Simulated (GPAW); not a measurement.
# Calculated records

```json
{"subject": "BaS: optical spectrum from first principles", "lattice_ang": [[0.0, 3.1938, 3.1938], [3.1938, 0.0, 3.1938], [3.1938, 3.1938, 0.0]], "atoms": [["Ba", 0.0, 0.0, 0.0], ["S", 0.5, 0.5, 0.5]], "method": "DFT, revPBE, plane-wave PAW (GPAW data sets), scalar-relativistic, RPA, optical limit (and 2 further levels or steps)", "program": "GPAW 26.7.0", "settings_of_one_run": "response mesh 16×16×16, line width 0.1 eV, local field cutoff 50 eV, cutoff 400 eV, RPA kernel", "cost": "3 runs, 75 s in all on 1 thread of Arm Neoverse V2, shared host (the runs of this entry)", "notes": "Excitons and phonon-assisted transitions are missing; revPBE gaps are as a rule too small, which pulls the onset down and ε∞ up. Distinct maxima of Im ε, read by a parabola through the highest points, lie at 6.18 eV (6.1) and 6.86 eV (6.7). Spin-orbit coupling is left out although heavy atoms are present.", "results": {"electronic_dielectric_constant_eps_infinity_mean_over_x_y_and_z_by_symmetry_where_fewer_were_run_rpa": "4.32", "main_peak_of_im_epsilon_first_axis": "6.86 eV"}}
```

[Machine, clock and banner lines and Python warnings are left out of the logs.]

[Logs are printed without paths, hosts, clocks, repeated set-up lines and the standing remarks that a program may print on its own settings, such as how far it seeks lower states.]

[Hosts, paths, dates, database ids (printed as entryN), source tags and the programs' standing remarks are cut or masked in the printed files.]
